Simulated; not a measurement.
# Simulated XPS, UPS and emission spectra of CoSi

Aim: the valence spectrum of CoSi from He I to hard X-rays, and which orbitals make each feature.

From the literature, measured:
- Band energy, flat band at Gamma, energy below the Fermi level: 5 meV (ARPES; single crystals from earlier work; Literature ARPES value; position relative to Fermi level possibly shifted by internal electron doping or correlation). Quoted in “Chirality locking charge density waves in a chiral crystal”, 2022, pmc:9133074.
- Band energy, middle (nearly flat) spin-1 branch at Gamma, binding energy below Fermi level: 5 meV (ARPES, EDC analysis at 170 eV; single crystal by chemical vapour transport, cleaved along (001); 25 K; Uncertainty as large as the value; from EDCs divided by the Fermi-Dirac function; small spin-orbit splitting not resolved). “Observation of Chiral Fermions with a Large Topological Charge and and Associated Fermi-Arc Surface States in CoSi”, 2018, arxiv:1809.01312.

Program: an electronic-structure code. Level of theory: DFT, PBEsol, plane-wave PAW, default files, scalar-relativistic, in the first sound run; inputs show where later runs differ. Results are calculated unless marked as measured.

The database entry behind the starting cell differs from later determinations by our own check (0.1 to 0.3 % short, probably kX units), so it need not match the best structure at ambient conditions.

## (1) Set-up

It takes space group P2_13 (No. 198, cubic). Conventional cell: a = 4.438 Å, b = 4.438 Å, c = 4.438 Å, α = 90.00°, β = 90.00°, γ = 90.00°. Nearest to Co lie 7 Si at 2.28 to 2.47 Å. Nearest to Si lie 7 Co at 2.28 to 2.47 Å. Farther neighbours are not listed.

## (2) Self-consistent run, DOS and bands

The base run gives the projected DOS, from which the spectra are built. The DOS is taken on a denser mesh than the density.

Input file input.yaml:

```yaml
crystal:
  lattice:
    - [4.438, 0.0, 0.0]
    - [0.0, 4.438, 0.0]
    - [0.0, 0.0, 4.438]
  atoms:
    - { symbol: Co, position: [0.86, 0.64, 0.36], spin: 2.0 }
    - { symbol: Co, position: [0.64, 0.36, 0.86], spin: 2.0 }
    - { symbol: Co, position: [0.36, 0.86, 0.64], spin: 2.0 }
    - { symbol: Co, position: [0.14, 0.14, 0.14], spin: 2.0 }
    - { symbol: Si, position: [0.157, 0.343, 0.657] }
    - { symbol: Si, position: [0.343, 0.657, 0.157] }
    - { symbol: Si, position: [0.657, 0.157, 0.343] }
    - { symbol: Si, position: [0.843, 0.843, 0.843] }
magnetization:
  spin_polarized: true
kpoints:
  mp_grid: { grid: [8, 8, 8] }
  band_path:
    path:
      - [[0.0, 0.0, 0.0], [0.0, 0.5, 0.0], [0.5, 0.5, 0.0], [0.0, 0.0, 0.0], [0.5, 0.5, 0.5], [0.0, 0.5, 0.0]]
      - [[0.5, 0.5, 0.5], [0.5, 0.5, 0.0], [0.5, 0.0, 0.0]]
    npoints: 12
scf:
  occupations: { method: fermi_dirac, width: 0.05 }
  n_extra_bands: 20
hamiltonian:
  xc: pbesol
  pseudopotentials: { kind: paw }
output:
  forces: true
  stress: true
  dos:
    projected: true
    de: 0.05
    e_range: [-28, 12]
    nscf_kmesh: { grid: [12, 12, 12] }
  fatbands: true
  write_density: true
  write_potential: true
  elf: true
  volumetric_format: npy
```

Started as:

```
$ dft run input.yaml --threads 4 --pin off --max-ram 8192MiB --backend cpu --events-out ev --progress --plain --runs-dir out
```

Numbers of over 12 decimals in the logs are rounded to 6 here.

Log:

```text
scf.n_extra_bands = 20 over 42 filled bands (N_el = 84.0): the run solves 62 bands
Engine: dft, aarch64-unknown-linux-gnu
Pseudopotentials: kind: paw
Pseudopotential: Co, paw, valence charge 17, recommended cutoff 420 eV (normal), Co.paw
Pseudopotential: Si, paw, valence charge 4, recommended cutoff 420 eV (normal), Si.paw
Functional definition: PBEsol
  exchange = pbesol_x
  correlation = pbesol_c
Crystal: 8 atoms, lattice volume = 87.410 Å³
Basis set: ecut = 420 eV, 1743 PW (Γ), exchange–correlation on 60×60×60 points (8 copies of the dense FFT grid, shifted against one another)
Bands: 62, of which v1, the nominal top of the filled ones, is band 42 counted from 1 (41 counted from 0)
Symmetry: 12 space group operations
Space group: P213 (ITA 198), of the structure as read, at distance tolerance 4.4e-5 Å
Magnetic group: BNS 198.9 (UNI 1511), of the structure as read, at distance tolerance 4.4e-5 Å
k-points: 45 of 512 (time reversal used)
Non-local potential: Co, projectors of the file, l = 0: 3, l = 1: 2, l = 2: 3, l = 3: 1
Non-local potential: Si, projectors of the file, l = 0: 2, l = 1: 2, l = 2: 2
PAW form: soft (Blöchl's): semilocal exchange-correlation on the pseudo side does not see the compensation charge
PAW frozen core: Co, regenerated for the run's functional, and the local potential with it (the file was generated under x = pbe(κ = 0.804, μ = 0.219515), c = pbe(β = 0.066725))
PAW frozen core: Si, regenerated for the run's functional, and the local potential with it (the file was generated under x = pbe(κ = 0.804, μ = 0.219515), c = pbe(β = 0.066725))
PAW one-centre angular grid: Co, 590 points (default); XC on 64 Gauss nodes
PAW one-centre angular grid: Si, 110 points (default); XC on 64 Gauss nodes
Initial density: superposition of atomic densities (chi_scale 0.1, normalization cell)
Starting moments: Σ|m| = 8 μB on 4 of 8 sites
Initial wavefunctions: pseudopotential atomic-orbital guess
Functional: x = pbesol(κ = 0.804, μ = 0.123457), c = pbesol(β = 0.046)
SCF iter   1: F=—  HF=-22861.031700 eV  |F-HF|=—  |Δ(HF+E_count)|=         —  Δρ=2.26e-1 (↑2.26e-1 ↓1.17e-1)  dr2=7.39e0  dr2_m=2.30e1  M=0.614 μB ∫|m|=1.256 μB  β_m=0.30  ethr=3.10e-3  ⟨swp⟩=5.9  Hψ=22466  notcnv=0  defer=156
Mixer restart at iter 1: flushing history
preconditioner: auto → Kerker (q_TF=auto, 2.710 Å⁻¹)  [metal: Δε(μ)=0.015 eV  Ē_g=9.601 eV  σ=0.050 eV  W_gap=0.07  n_scr=26 (ndim 8)  ℏωp=28.6 eV  f_vac=0.000  D(μ)=5.12/eV (n_scr^D=56)]
spin=Collinear: Kerker preconditioning applied to the charge; magnetization (m = ρ↑ − ρ↓) channel mixes plain (no charge-response kernel on spin).
SCF iter   2: F=—  HF=-22857.810960 eV  |F-HF|=—  |Δ(HF+E_count)|=    3.22e0  Δρ=1.37e-1 (↑1.26e-1 ↓1.37e-1)  dr2=1.18e0  dr2_m=1.36e1  M=0.288 μB ∫|m|=0.787 μB  β_m=0.59  ethr=3.10e-3  ⟨swp⟩=2.0  Hψ=8996  notcnv=0  defer=1018
SCF iter   3: F=—  HF=-22863.960512 eV  |F-HF|=—  |Δ(HF+E_count)|=    6.15e0  Δρ=6.37e-2 (↑6.37e-2 ↓3.09e-2)  dr2=8.89e-1  dr2_m=1.60e0  M=0.085 μB ∫|m|=0.329 μB  β_m=0.68  ethr=1.41e-3  ⟨swp⟩=3.0  Hψ=11157  notcnv=0  defer=1024
SCF iter   4: F=—  HF=-22863.940406 eV  |F-HF|=—  |Δ(HF+E_count)|=   2.01e-2  Δρ=2.08e-2 (↑2.08e-2 ↓2.01e-2)  dr2=1.51e0  dr2_m=8.50e-4  M=0.004 μB ∫|m|=0.054 μB  β_m=0.73  ethr=1.06e-3  ⟨swp⟩=2.3  Hψ=10309  notcnv=0  defer=1055
SCF iter   5: F=—  HF=-22863.679025 eV  |F-HF|=—  |Δ(HF+E_count)|=   2.61e-1  Δρ=8.11e-3 (↑8.11e-3 ↓2.93e-3)  dr2=4.16e-2  dr2_m=8.84e-3  M=0.009 μB ∫|m|=0.040 μB  β_m=0.86  ethr=1.06e-3  ⟨swp⟩=2.0  Hψ=7620  notcnv=0  defer=1057
SCF iter   6: F=—  HF=-22863.685236 eV  |F-HF|=—  |Δ(HF+E_count)|=   6.21e-3  Δρ=4.20e-3 (↑2.10e-3 ↓4.20e-3)  dr2=1.89e-2  dr2_m=1.08e-3  M=-0.005 μB ∫|m|=0.012 μB  β_m=0.93  ethr=4.96e-5  ⟨swp⟩=2.5  Hψ=9816  notcnv=0  defer=1058
SCF iter   7: F=—  HF=-22863.686896 eV  |F-HF|=—  |Δ(HF+E_count)|=   1.66e-3  Δρ=7.88e-4 (↑7.88e-4 ↓2.03e-4)  dr2=4.68e-4  dr2_m=1.56e-4  M=-0.002 μB ∫|m|=0.005 μB  β_m=0.97  ethr=2.24e-5  ⟨swp⟩=2.0  Hψ=7834  notcnv=0  defer=1058
SCF iter   8: F=—  HF=-22863.686815 eV  |F-HF|=—  |Δ(HF+E_count)|=   8.12e-5  Δρ=2.07e-4 (↑2.07e-4 ↓5.70e-5)  dr2=4.00e-5  dr2_m=6.09e-6  M=-0.000 μB ∫|m|=0.001 μB  β_m=0.98  ethr=5.58e-7  ⟨swp⟩=2.1  Hψ=6508  notcnv=0  defer=1058
SCF iter   9: F=—  HF=-22863.686803 eV  |F-HF|=—  |Δ(HF+E_count)|=   1.21e-5  Δρ=2.91e-5 (↑1.99e-5 ↓2.91e-5)  dr2=1.47e-6  dr2_m=2.20e-8  M=-0.000 μB ∫|m|=0.000 μB  β_m=0.98  ethr=4.76e-8  ⟨swp⟩=2.0  Hψ=7114  notcnv=0  defer=1058
SCF iter  10: F=—  HF=-22863.686803 eV  |F-HF|=—  |Δ(HF+E_count)|=   3.63e-8  Δρ=5.41e-6 (↑5.41e-6 ↓4.40e-6)  dr2=5.32e-8  dr2_m=2.34e-10  M=0.000 μB ∫|m|=0.000 μB  β_m=0.99  ethr=1.75e-9  ⟨swp⟩=2.3  Hψ=7205  notcnv=0  defer=1058
SCF iter  11: F=-22863.686803 eV  HF=-22863.686803 eV  |F-HF|=3.52e-9  |Δ(HF+E_count)|=   5.08e-9  Δρ=1.33e-6 (↑1.31e-6 ↓1.33e-6)  dr2=4.49e-9  dr2_m=7.50e-13  M=-0.000 μB ∫|m|=0.000 μB  ethr=6.33e-11  ⟨swp⟩=11.8  Hψ=37635  notcnv=0
SCF 1 converged in 11 iterations: F = -22863.686803 eV  dr2 = 4.49e-9
  greatest PAW one-centre occupation: 1.001 electrons in one spin orbital (limit 2), on the Co atom at site 3 (counted from 0), in its partial waves of l = 1
WARN: the starting moments were not kept: the SCF closed with an absolute magnetisation of 1.0e-6 μB, where they sum to 8 μB in size (4 sites). That is at most 0.1 of that sum. Measured as dr2_m measures the in/out step, that magnetisation stands 1.2e-13 eV from none, at or under the dr2_threshold of 1.0e-7 eV: it is no larger than a step whose dr2_m would equal this threshold. The system may hold no moment; this SCF [...]
NSCF: frozen V_eff on 86 k-points
NSCF: frozen V_eff on 119 k-points
SCF converged after 11 iterations
Magnetization: -0.0000 μB (42.0000 up, 42.0000 down)
Absolute magnetization: 0.0000 μB (∫|ρ↑−ρ↓|, with the PAW one-centre terms)
Spin contamination: 0.0000 ħ² per cell (⟨S²⟩ above its minimum at these occupations)
Per-site moments (μB) at R_I (Å): [(9.204131213705319e-8, 0.941734), (9.204131213560483e-8, 0.941734), (9.204131239820172e-8, 0.941734), (9.204131208302365e-8, 0.941734), (-3.957112262203779e-8, 0.941734), (-3.957112258636009e-8, 0.941734), (-3.957112267057197e-8, 0.941734), (-3.957112284886836e-8, 0.941734)]
Free energy (F): -22863.686803 eV
Harris-Foulkes:  -22863.686803 eV  (|F-HF|=3.52e-9)
Internal energy: -22863.672544 eV  (E = F + TS)
E sigma→0 (E₀):  -22863.679674 eV
Entropy (-TS):   -0.014259 eV (-1.782 meV/atom)
Fermi energy:    16.525170 eV
--- Per-component energies (eV) ---
  E_band       = -957.524093
  E_kinetic    = 2010.120990
  E_local      = -14255.786246  (includes V_loc(G=0)·N_el)
  E_nonlocal   = 1929.210975
  E_hartree    = 6177.479446
  E_xc         = -862.903464
  E_vxc        = -1023.006696  (∫ρ·V_xc dr)
  E_paw        = -7933.521669  (= ΣΔE_a)
  E_vpaw       = -1973.012107  (= ΣTr[D̂ρ^β])
  E_aug_tail   = 0.000304  (compensation charges beyond the density's cutoff)
  E_ewald      = -9929.152802
  E_core_change = 0.879920  (= ΣΔE_core)
  E_smearing   = -0.014259  (= −TS)
  E_closure    = -0.000000  (closes the sum)
  Σ components = -22863.686803   (vs F -22863.686803, Δ=0.00e0)
--- Forces (eV/Å), atoms counted from 1 ---
  atom   1  Co    -0.13085938     0.13085938    -0.13085938
  atom   2  Co     0.13085938    -0.13085938    -0.13085938
  atom   3  Co    -0.13085938    -0.13085938     0.13085938
  atom   4  Co     0.13085938     0.13085938     0.13085938
  atom   5  Si     0.04022546    -0.04022546     0.04022546
  atom   6  Si    -0.04022546     0.04022546     0.04022546
  atom   7  Si     0.04022546     0.04022546    -0.04022546
  atom   8  Si    -0.04022546    -0.04022546    -0.04022546
  max |Σ_I F_I| component: 1.32e-16 eV/Å
--- Stress (GPa, compression-positive) ---
       -7.178668      -0.000000       0.000000
       -0.000000      -7.178668       0.000000
        0.000000       0.000000      -7.178668
  P = ⅓ Tr σ = -7.1787 GPa (-71.787 kbar)
--- Band table (eV; the first three rows and the last of 90) ---
  k-point 0 ↑: bands = [... 38 lower, 15.7214, 15.7214, 16.4823, 16.4823, 16.4823, 18.9716, 18.9716, 18.9716, ... 16 higher]
  k-point 1 ↑: bands = [... 38 lower, 15.7215, 15.7509, 16.2928, 16.4384, 16.7752, 18.4794, 18.6237, 18.9500, ... 16 higher]
  k-point 2 ↑: bands = [... 38 lower, 15.7287, 15.8366, 16.1614, 16.3136, 17.2218, 18.1337, 18.1521, 18.4165, ... 16 higher]
  k-point 44 ↓: bands = [... 38 lower, 15.2633, 15.2633, 16.2776, 16.2776, 16.2776, 16.2776, 21.8086, 21.8086, ... 16 higher]
```

Elapsed: 71 s, on 4 threads of Arm Neoverse V2, shared host; peak memory 0.87 GiB; 4.7 min of CPU time.

This step gave:

```
free energy                                    : -22863.6868 eV
energy at zero smearing                        : -22863.6797 eV
smearing term TS                               : 0.01426 eV
Fermi energy                                   : 16.53 eV
symmetry operations                            : 12
pressure                                       : -7.179 GPa
zero of energy                                 : Fermi level
share of occupied states in no projected shell : 0.0209 of the occupied states in the window
DOS at the Fermi level                         : 0.6927 states/eV/cell
```

The electronic bands at the labelled points (eV, zero at the Fermi level; # counts the bands kept):

| point | up #25 | up #26 | up #27 | up #28 | down #25 | down #26 | down #27 | down #28 |
| --- | --- | --- | --- | --- | --- | --- | --- | --- |
| Γ | -0.04 | -0.04 | -0.04 | 2.45 | -0.04 | -0.04 | -0.04 | 2.45 |
| halfway | -0.36 | -0.21 | 0.70 | 1.61 | -0.36 | -0.21 | 0.70 | 1.61 |
| X | -0.51 | -0.51 | 0.96 | 0.96 | -0.51 | -0.51 | 0.96 | 0.96 |
| halfway | -0.35 | -0.35 | 0.84 | 0.84 | -0.35 | -0.35 | 0.84 | 0.84 |
| M | -0.06 | -0.06 | 0.54 | 0.54 | -0.06 | -0.06 | 0.54 | 0.54 |
| halfway | -0.53 | -0.18 | 0.75 | 1.59 | -0.53 | -0.18 | 0.75 | 1.59 |
| Γ | -0.04 | -0.04 | -0.04 | 2.45 | -0.04 | -0.04 | -0.04 | 2.45 |
| halfway | -0.54 | -0.18 | 0.46 | 1.47 | -0.54 | -0.18 | 0.46 | 1.47 |
| R | -0.25 | -0.25 | -0.25 | -0.25 | -0.25 | -0.25 | -0.25 | -0.25 |
| halfway | -0.39 | -0.39 | 0.67 | 0.67 | -0.39 | -0.39 | 0.67 | 0.67 |
| X | -0.51 | -0.51 | 0.96 | 0.96 | -0.51 | -0.51 | 0.96 | 0.96 |
| jump to R | -0.25 | -0.25 | -0.25 | -0.25 | -0.25 | -0.25 | -0.25 | -0.25 |
| halfway | -0.28 | -0.28 | 0.22 | 0.22 | -0.28 | -0.28 | 0.22 | 0.22 |
| M | -0.06 | -0.06 | 0.54 | 0.54 | -0.06 | -0.06 | 0.54 | 0.54 |
| halfway | -0.41 | -0.41 | 1.13 | 1.13 | -0.41 | -0.41 | 1.13 | 1.13 |
| X1 | -0.51 | -0.51 | 0.96 | 0.96 | -0.51 | -0.51 | 0.96 | 0.96 |

Of the projections kept (Co s, Co d, Si s, Si p, not projected), the largest for each band there; the rest of the weight can lie on other orbitals:

| point | up #25 | up #26 | up #27 | up #28 | down #25 | down #26 | down #27 | down #28 |
| --- | --- | --- | --- | --- | --- | --- | --- | --- |
| Γ | Co d 0.84 | Co d 0.84 | Co d 0.84 | Co d 0.36 | Co d 0.84 | Co d 0.84 | Co d 0.84 | Co d 0.36 |
| X | Co d 0.90 | Co d 0.90 | Co d 0.63 | Co d 0.63 | Co d 0.90 | Co d 0.90 | Co d 0.63 | Co d 0.63 |
| M | Co d 0.75 | Co d 0.75 | Co d 0.72 | Co d 0.72 | Co d 0.75 | Co d 0.75 | Co d 0.72 | Co d 0.72 |
| Γ | Co d 0.84 | Co d 0.84 | Co d 0.84 | Co d 0.36 | Co d 0.84 | Co d 0.84 | Co d 0.84 | Co d 0.36 |
| R | Co d 0.88 | Co d 0.88 | Co d 0.88 | Co d 0.88 | Co d 0.88 | Co d 0.88 | Co d 0.88 | Co d 0.88 |
| X | Co d 0.90 | Co d 0.90 | Co d 0.63 | Co d 0.63 | Co d 0.90 | Co d 0.90 | Co d 0.63 | Co d 0.63 |

The DOS has structure finer than the step of the table below, so its rows give means over 1 eV, whole bins alone (the curve runs from -15.2 to 9.22 eV). Peaks (eV: height): total -3.2: 12.1, -2.8: 20.9, -1.4: 12.5, -0.5: 10.00; Co 3d -3.2: 8.63, -2.8: 16.0, -1.4: 11.7, -0.5: 9.19; Si 3p -5.0: 2.81, -4.0: 2.89, -3.2: 2.44, -2.8: 3.15; Si 3s -10.7: 1.09, -9.2: 1.24, 1.8: 0.807, 2.1: 1.08; Co 4s 3.0: 0.630, 4.0: 0.684, 4.6: 0.797, 8.0: 0.669.

* holds the states left over by the projection beside any projected weight of its own. DOS against E, zero at the Fermi level; means over each step; values in states/eV/cell:

| E (eV) | total | Co 3d | Si 3p | Si 3s | Co 4s | Co 4p* |
| --- | --- | --- | --- | --- | --- | --- |
| -14 | 0.0346 | 7.3e-5 | 0.00107 | 0.0156 | 0.0177 | 2.3e-5 |
| -13 | 0.520 | 0.00264 | 0.0653 | 0.238 | 0.212 | 0.00161 |
| -12 | 0.903 | 0.0126 | 0.201 | 0.432 | 0.250 | 0.00649 |
| -11 | 1.47 | 0.0473 | 0.391 | 0.784 | 0.230 | 0.0172 |
| -10 | 1.01 | 0.0615 | 0.291 | 0.566 | 0.0770 | 0.0139 |
| -9 | 1.94 | 0.210 | 0.703 | 0.823 | 0.180 | 0.0223 |
| -8 | 1.42 | 0.251 | 0.430 | 0.647 | 0.0740 | 0.0189 |
| -7 | 1.66 | 0.314 | 0.744 | 0.405 | 0.177 | 0.0205 |
| -6 | 2.81 | 0.725 | 1.57 | 0.235 | 0.249 | 0.0359 |
| -5 | 3.32 | 1.16 | 1.66 | 0.240 | 0.201 | 0.0621 |
| -4 | 4.73 | 2.59 | 1.69 | 0.213 | 0.123 | 0.114 |
| -3 | 10.8 | 8.14 | 1.82 | 0.216 | 0.230 | 0.420 |
| -2 | 8.57 | 7.37 | 0.823 | 0.0667 | 0.0638 | 0.242 |
| -1 | 9.37 | 8.70 | 0.364 | 0.0675 | 0.0310 | 0.211 |
| 0 | 4.24 | 3.64 | 0.435 | 0.0749 | 0.0322 | 0.0615 |
| 1 | 2.99 | 1.88 | 0.744 | 0.229 | 0.0500 | 0.0839 |
| 2 | 3.59 | 1.61 | 0.991 | 0.684 | 0.155 | 0.151 |
| 3 | 3.77 | 1.10 | 1.39 | 0.586 | 0.407 | 0.296 |
| 4 | 3.92 | 0.703 | 1.62 | 0.476 | 0.594 | 0.529 |
| 5 | 3.43 | 0.401 | 1.50 | 0.262 | 0.567 | 0.701 |
| 6 | 3.23 | 0.275 | 1.42 | 0.170 | 0.413 | 0.949 |
| 7 | 3.05 | 0.191 | 1.14 | 0.106 | 0.403 | 1.21 |
| 8 | 3.47 | 0.160 | 0.956 | 0.0907 | 0.441 | 1.82 |

Sums over each group's atoms; a table of it gives point samples, which can step over narrow peaks. Table of DOS of the group by E, zero at the Fermi level; values in states/eV:

| E (eV) | Co1: Co 3d | Si5: Si 3p | Si5: Si 3s | Co1: Co 4s |
| --- | --- | --- | --- | --- |
| -14 | 0 | 0 | 0 | 0 |
| -12 | 0.0120 | 0.201 | 0.430 | 0.252 |
| -10 | 0.0656 | 0.283 | 0.570 | 0.0587 |
| -8 | 0.236 | 0.391 | 0.605 | 0.0628 |
| -6 | 0.734 | 1.65 | 0.240 | 0.256 |
| -4 | 2.69 | 1.91 | 0.260 | 0.114 |
| -2 | 6.34 | 0.853 | 0.0660 | 0.0484 |
| 0 | 1.68 | 0.245 | 0.0395 | 0.0182 |
| 2 | 2.01 | 1.24 | 0.873 | 0.192 |
| 4 | 0.733 | 1.69 | 0.505 | 0.636 |
| 6 | 0.265 | 1.37 | 0.156 | 0.449 |
| 8 | 0.210 | 1.28 | 0.118 | 0.612 |

This run's widths, added to any smearing of the DOS itself: Gaussian 0.1 eV, Lorentzian 0.1 eV plus 0.03 an eV of depth. The intensity by binding energy, zero at the Fermi level; values in % of the maximum within 13 eV:

| binding energy (eV) | 21.2 eV | 150 eV | 1486.7 eV | 5414.7 eV | 5950 eV |
| --- | --- | --- | --- | --- | --- |
| -1.0 | 1.07 | 1.09 | 1.09 | 1.10 | 1.10 |
| -0.5 | 2.01 | 2.05 | 2.02 | 1.91 | 1.89 |
| 0.0 | 13.4 | 13.7 | 13.3 | 11.9 | 11.7 |
| 0.5 | 56.1 | 57.8 | 55.4 | 44.6 | 43.2 |
| 1.0 | 84.2 | 87.1 | 83.1 | 65.5 | 63.1 |
| 1.5 | 82.5 | 85.3 | 81.3 | 63.7 | 61.3 |
| 2.0 | 58.7 | 59.7 | 57.8 | 48.8 | 47.6 |
| 2.5 | 75.0 | 75.5 | 74.3 | 68.3 | 67.5 |
| 3.0 | 70.8 | 70.4 | 71.2 | 74.7 | 75.1 |
| 3.5 | 39.2 | 38.0 | 39.5 | 44.3 | 44.9 |
| 4.0 | 29.4 | 27.3 | 30.2 | 41.0 | 42.3 |
| 4.5 | 19.8 | 17.6 | 21.3 | 36.9 | 38.8 |
| 5.0 | 16.3 | 13.6 | 18.0 | 36.7 | 39.1 |
| 5.5 | 11.8 | 9.59 | 13.7 | 32.2 | 34.7 |
| 6.0 | 10.6 | 8.27 | 12.7 | 32.9 | 35.6 |
| 6.5 | 6.69 | 4.98 | 8.63 | 25.4 | 27.7 |
| 7.0 | 5.92 | 4.30 | 9.51 | 33.4 | 36.5 |
| 7.5 | 5.57 | 4.07 | 10.5 | 39.0 | 42.6 |
| 8.0 | 4.95 | 3.48 | 10.00 | 38.5 | 42.0 |
| 8.5 | 5.58 | 3.69 | 11.9 | 47.8 | 52.3 |
| 9.0 | 5.69 | 3.54 | 12.8 | 54.2 | 59.4 |
| 9.5 | 3.12 | 1.90 | 7.34 | 31.8 | 34.9 |
| 10.0 | 2.95 | 1.70 | 7.98 | 35.9 | 39.3 |
| 10.5 | 3.69 | 2.03 | 11.1 | 52.1 | 57.3 |
| 11.0 | 2.62 | 1.64 | 9.79 | 47.9 | 52.8 |
| 11.5 | - | 1.21 | 7.80 | 39.6 | 43.8 |
| 12.0 | - | 0.929 | 6.45 | 34.0 | 37.7 |
| 12.5 | - | 0.705 | 5.25 | 28.5 | 31.7 |
| 13.0 | - | 0.505 | 3.93 | 22.0 | 24.4 |
| 13.5 | - | 0.302 | 2.22 | 12.4 | 13.9 |
| 14.0 | - | 0.154 | 0.793 | 4.11 | 4.56 |
| 14.5 | - | 0.111 | 0.437 | 2.08 | 2.31 |
| 15.0 | - | 0.0906 | 0.305 | 1.37 | 1.51 |

Maxima picked by a test of local sharpness, so broad peaks and shoulders can be missing; peaks within 0.45 eV of a curve's cut are left out. Valence peaks, by row, the first 40 of 42 rows:

| photon energy (eV) | binding energy (eV) | height (% of the maximum within 13 eV) | main shell | its share (%) |
| --- | --- | --- | --- | --- |
| 21.2 | 7.2 | 6.745 | Co 3d | 51.32 |
| 21.2 | 5.6 | 12.13 | Co 3d | 64.13 |
| 21.2 | 4.5 | 20.04 | Co 3d | 76.15 |
| 21.2 | 2.8 | 100 | Co 3d | 93.24 |
| 21.2 | 1.35 | 89.55 | Co 3d | 98.25 |
| 21.2 | 0.35 | 66.87 | Co 3d | 96.87 |
| 150 | 7.2 | 4.921 | Co 3d | 73.79 |
| 150 | 5.55 | 9.789 | Co 3d | 83.59 |
| 150 | 4.45 | 17.82 | Co 3d | 90.41 |
| 150 | 2.8 | 100 | Co 3d | 97.79 |
| 150 | 1.35 | 92.73 | Co 3d | 99.5 |
| 150 | 0.35 | 68.66 | Co 3d | 98.95 |
| 1487 | 10.6 | 11.28 | Si 3s | 77.34 |
| 1487 | 9 | 12.83 | Si 3s | 67.62 |
| 1487 | 7.25 | 11.86 | Si 3s | 52.57 |
| 1487 | 5.6 | 14.16 | Co 3d | 53.82 |
| 1487 | 4.5 | 21.56 | Co 3d | 69.38 |
| 1487 | 2.8 | 100 | Co 3d | 91.37 |
| 1487 | 1.35 | 88.2 | Co 3d | 97.75 |
| 1487 | 0.35 | 66.13 | Co 3d | 95.99 |
| 5415 | 10.65 | 53.68 | Si 3s | 78.65 |
| 5415 | 9.05 | 54.39 | Si 3s | 77.15 |
| 5415 | 7.25 | 43.54 | Si 3s | 69.52 |
| 5415 | 6.1 | 33.78 | Si 3s | 38.79 |
| 5415 | 5.65 | 34.08 | Si 3s | 37.79 |
| 5415 | 4.9 | 38.89 | Si 3s | 38.26 |
| 5415 | 4.55 | 37.4 | Si 3s | 37.33 |
| 5415 | 3.95 | 42.32 | Co 3d | 41.89 |
| 5415 | 2.8 | 100 | Co 3d | 64.58 |
| 5415 | 1.35 | 68.47 | Co 3d | 89 |
| 5415 | 0.35 | 54.9 | Co 3d | 81.72 |
| 5950 | 10.65 | 59.06 | Si 3s | 78.3 |
| 5950 | 9.05 | 59.64 | Si 3s | 77.06 |
| 5950 | 7.25 | 47.58 | Si 3s | 69.67 |
| 5950 | 6.1 | 36.57 | Co 4s | 40.7 |
| 5950 | 5.65 | 36.76 | Co 4s | 39.61 |
| 5950 | 4.9 | 41.42 | Si 3s | 39.36 |
| 5950 | 4.55 | 39.48 | Si 3s | 38.73 |
| 5950 | 3.95 | 43.6 | Co 3d | 38.45 |
| 5950 | 2.8 | 100 | Co 3d | 61.05 |

(Part 1 of 5 ends here.)

[Logs are printed without paths, hosts, clocks, repeated set-up lines and the standing remarks that a program may print on its own settings, such as how far it seeks lower states.]

[Hosts, paths, dates, database ids (printed as entryN), source tags and the programs' standing remarks are cut or masked in the printed files.]

[Maps of the electrostatic potential energy from the program leave out the sawtooth potential of an applied field or a dipole correction, so their vacuum need not be flat; work functions include it.]

[Peak lists hold at most the 14 tallest peaks of each spectrum; further lines can be left out.]
